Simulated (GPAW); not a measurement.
# Rise of the dielectric function of zinc-blende ZnSe over the RPA from a bootstrap long-range kernel

## Problem

Zinc-blende ZnSe serves in lenses and windows for the infrared, where the design rests on its refractive index. A calculation in the random-phase approximation (RPA) lets the electrons respond to the average field but leaves out the attraction between an excited electron and the hole it leaves behind. A cheap remedy is an exchange-correlation kernel

$$f_{xc}=-\frac{\alpha}{q^2},$$

which mimics this attraction by moving absorption strength to lower energy. The strength $\alpha$ is a pure number in atomic units. The bootstrap condition fixes it from the static response itself:

$$f_{xc}=\frac{\varepsilon^{-1}(0)}{\chi_0(0)},$$

where $\chi_0$ is the response of independent particles.

The data below are for the electrons alone; "zero frequency" therefore excludes the response of the polar lattice. The crystal is cubic, so one dielectric function serves all directions. The starting structure came from the Crystallography Open Database. The scissors shift widens the LDA gap and leaves the electron-hole attraction to the kernel.

| quantity | symbol | value | unit | origin |
| --- | --- | --- | --- | --- |
| origin of the cell | $\text{cell}$ | measured (diffraction) | – | structure |
| k-point mesh of the calculation | $\mathbf{k}$ | 16×16×16 | – | setting of the run |
| cutoff for local fields | $E_{LF}$ | 60 | eV | setting of the run |
| Lorentzian broadening of the spectrum | $\eta$ | 0.1 | eV | setting of the run |
| least direct gap on the mesh, scissors shift included | $E_g^{dir}$ | 2.045 | eV | computed [1] |
| scissors shift in both calculations | $\Delta$ | 1 | eV | chosen condition |
| static RPA dielectric constant with local fields | $\varepsilon_{RPA}(0)$ | 6.188 | – | computed [2] |
| photon energy below the edge | $E_b$ | 1.44 | eV | chosen condition |
| RPA ε₁ there | $\varepsilon_{RPA}(E_b)$ | 6.706 | – | computed [2] |
| static constant without local fields (independent particles) | $\varepsilon_{IP}(0)$ | 6.858 | – | computed [2] |

[1] Computed: GPAW 26.7.0, DFT, LDA, plane-wave PAW (GPAW data sets), scalar-relativistic, bands on a dense mesh at fixed density.

[2] Computed: GPAW 26.7.0, DFT, LDA, plane-wave PAW (GPAW data sets), scalar-relativistic, linear-response TDDFT, optical limit.

1. Express $\varepsilon$ through $\varepsilon_{RPA}$ and $\alpha$ when the kernel acts only on the head of the response matrix, the element with both reciprocal-lattice vectors zero.
2. Find the static constant and $\alpha$ from the bootstrap condition, first with $\varepsilon_{IP}(0)\approx\varepsilon_{RPA}(0)$, then without this shortcut. How large is the rise over the RPA?
3. Keep $\alpha$ fixed and find $\varepsilon_1$ and the refractive index at the photon energy $E_b$.
4. Can this kernel produce a bound exciton below the edge?

## Solution

### The kernel on the head

Let $\bar v$ be the Coulomb interaction without its long-range term $v_0=4\pi/q^2$. The response $\bar\chi$ and the macroscopic dielectric function obey

$$\bar\chi=\chi_0+\chi_0(\bar v+f_{xc})\bar\chi,\qquad \varepsilon=1-v_0\bar\chi_{00}.$$

Setting $f_{xc}=0$ gives $\bar\chi_{RPA}$, which already contains the local fields. The approximation is now to let $f_{xc}$ act on the head alone. The equation for the head then closes exactly:

$$\frac{1}{\bar\chi_{00}}=\frac{1}{\bar\chi_{RPA,00}}-f_{xc}.$$

With $\bar\chi_{00}=-(\varepsilon-1)q^2/4\pi$ this becomes

$$\varepsilon-1=\frac{\varepsilon_{RPA}-1}{1-\dfrac{\alpha}{4\pi}(\varepsilon_{RPA}-1)}.$$

### The static constant

The two static susceptibilities, with and without local fields, are

$$x=\varepsilon_{RPA}(0)-1=6.188-1=5.188,$$

$$x_0=\varepsilon_{IP}(0)-1=6.858-1=5.858.$$

Since the head of $\chi_0$ is $-x_0q^2/4\pi$, the bootstrap condition reads

$$\frac{\alpha}{4\pi}=\frac{1}{\varepsilon(0)\,x_0}.$$

The shortcut $x_0\approx x$ turns the closed form into $(\varepsilon-1)^2=\varepsilon x$, with the root above one

$$\varepsilon^{(1)}(0)=1+\frac{x}{2}+\sqrt{\frac{x^2}{4}+x}=1+\frac{5.188}{2}+3.452=7.046.$$

Keeping $x_0$ gives instead

$$x_0\varepsilon^2-b\,\varepsilon+x=0,\qquad b=x+x_0+xx_0,$$

$$b=5.188+5.858+5.188\times5.858=41.44.$$

At $\varepsilon=1$ the left side of the quadratic equals $-xx_0$, which is negative, so only the larger root lies above one:

$$\varepsilon(0)=\frac{41.44+\sqrt{41.44^2-4\times5.188\times5.858}}{2\times5.858}=\frac{41.44+39.95}{2\times5.858}=6.947.$$

The rise over the RPA and the strength of the kernel follow:

$$\delta\varepsilon=6.947-6.188=0.759,$$

$$\alpha=\frac{4\pi}{\varepsilon(0)\,x_0}=\frac{4\pi}{6.947\times5.858}=0.309.$$

Dividing the quadratic by $x_0\varepsilon$ shows what sets the rise:

$$\delta\varepsilon=\frac{x}{x_0}\left(1-\frac{1}{\varepsilon(0)}\right).$$

For a large dielectric constant it tends to $x/x_0$, and to one full unit only if local fields are negligible.

### Below the absorption edge

At $E_b=1.44$ eV, below the computed direct gap of 2.045 eV, the same $\alpha$ gives

$$\varepsilon(E_b)=1+\frac{6.706-1}{1-0.309\,(6.706-1)/4\pi}=1+\frac{5.706}{0.8597}=7.637.$$

The rise here is $7.637-6.706=0.931$, larger than at zero frequency because the RPA response has grown while $\alpha$ has stayed the same. With absorption neglected, the refractive index is

$$n(E_b)=\sqrt{7.637}=2.764.$$

### No bound exciton

A bound exciton would appear as a pole, where the denominator of the closed form vanishes. This requires an RPA value of

$$\varepsilon_c=1+\frac{4\pi}{\alpha}=1+\frac{4\pi}{0.309}=41.7.$$

At $E_b$ the RPA gives 6.706. Towards the edge it climbs further, but at a three-dimensional band edge absorption starts from zero as a square root, and $\varepsilon_1$ has a finite cusp. The light electron at the zone centre of ZnSe makes the density of transitions there small, so a cusp as high as $\varepsilon_c$ is not to be expected. This argument rests on the shape of the edge; no value of the response at the edge is used here. Real ZnSe does show weakly bound excitons at low temperature; the kernel misses them, and a single static $\alpha$ could not give their series in any case.

### Against the full matrix solution

| quantity | estimate | reference | unit | estimate less reference |
| --- | --- | --- | --- | --- |
| static constant, against the full matrix solution with the kernel on all reciprocal-lattice vectors | 6.947 | 6.960 (a) | – | −0.013 (−0.2 %) |
| static constant with ε₀ ≈ ε_RPA, same reference | 7.046 | 6.960 (a) | – | +0.086 (+1.2 %) |
| rise over the RPA | 0.759 | 0.772 (a) | – | −0.013 (−1.7 %) |
| ε₁ below the edge | 7.637 | 7.652 (a) | – | −0.015 (−0.2 %) |

(a) Full calculation, as in [2].

The reference starts from the same LDA bands and scissors shift. The comparison therefore tests the restriction to the head, not the bootstrap condition or the bands against a measured crystal.

With $x_0$ kept, the closed form falls slightly low. The full solution also applies the kernel at finite reciprocal-lattice vectors, where it opposes the Coulomb term and weakens the local fields. If it has the form $-\alpha/|\mathbf q+\mathbf G|^2$ there, it removes the fraction $\alpha/4\pi$, about one fortieth, of that coupling. Local fields lower the static constant by $6.858-6.188=0.670$, so the effect is an increase of roughly 0.02. This has the sign of the miss and the same order of size, so the missing part of the kernel is the likely cause.

The shortcut errs the other way. It puts the smaller susceptibility in the denominator of the kernel, makes $\alpha$ too large, and overstates the rise by about a tenth.

### The input that limits the accuracy

Within this model, the kernel raises the dielectric function of ZnSe by about 12 percent at zero frequency and 14 percent at $E_b$. The limiting input is the RPA response, through the LDA bands and the chosen shift. ZnSe is a yellow crystal that absorbs in the blue, whereas the computed gap lies in the orange and is thus too small.

If a better gap lowered all the susceptibilities together by a tenth, $\varepsilon(0)$ would fall by about 0.5, but the rise by only about 0.01, because $x/x_0$ would not change. The rise at $E_b$ is more sensitive to the position of the edge. At fixed $\alpha$ it equals

$$\frac{(\alpha/4\pi)\,(\varepsilon_{RPA}-1)^2}{1-(\alpha/4\pi)(\varepsilon_{RPA}-1)},$$

and so grows slightly faster than the square of the RPA susceptibility at that energy: an error of 3 percent there changes the rise by 6 to 7 percent.

Wall times in the study that this comes from, which may hold more runs than are used here (GPAW, LDA, ZnSe, 2 atoms, cutoff 450 eV), all on 1 thread of Intel Xeon Platinum 8259CL at 2.50GHz (Skylake/Cascade Lake), shared host:

| run | k-mesh | local-field cutoff | runs | wall time |
| --- | --- | --- | --- | --- |
| SCF | 7×7×7 | – | 1 | 5.6 s |
| states at fixed density | 16×16×16 | – | 1 | 2.9 min |
| dielectric function | 16×16×16 | 60 eV | 2 | 16 s each |

Each time is that of one step. Some steps read the files of earlier runs, which need not all be listed here.
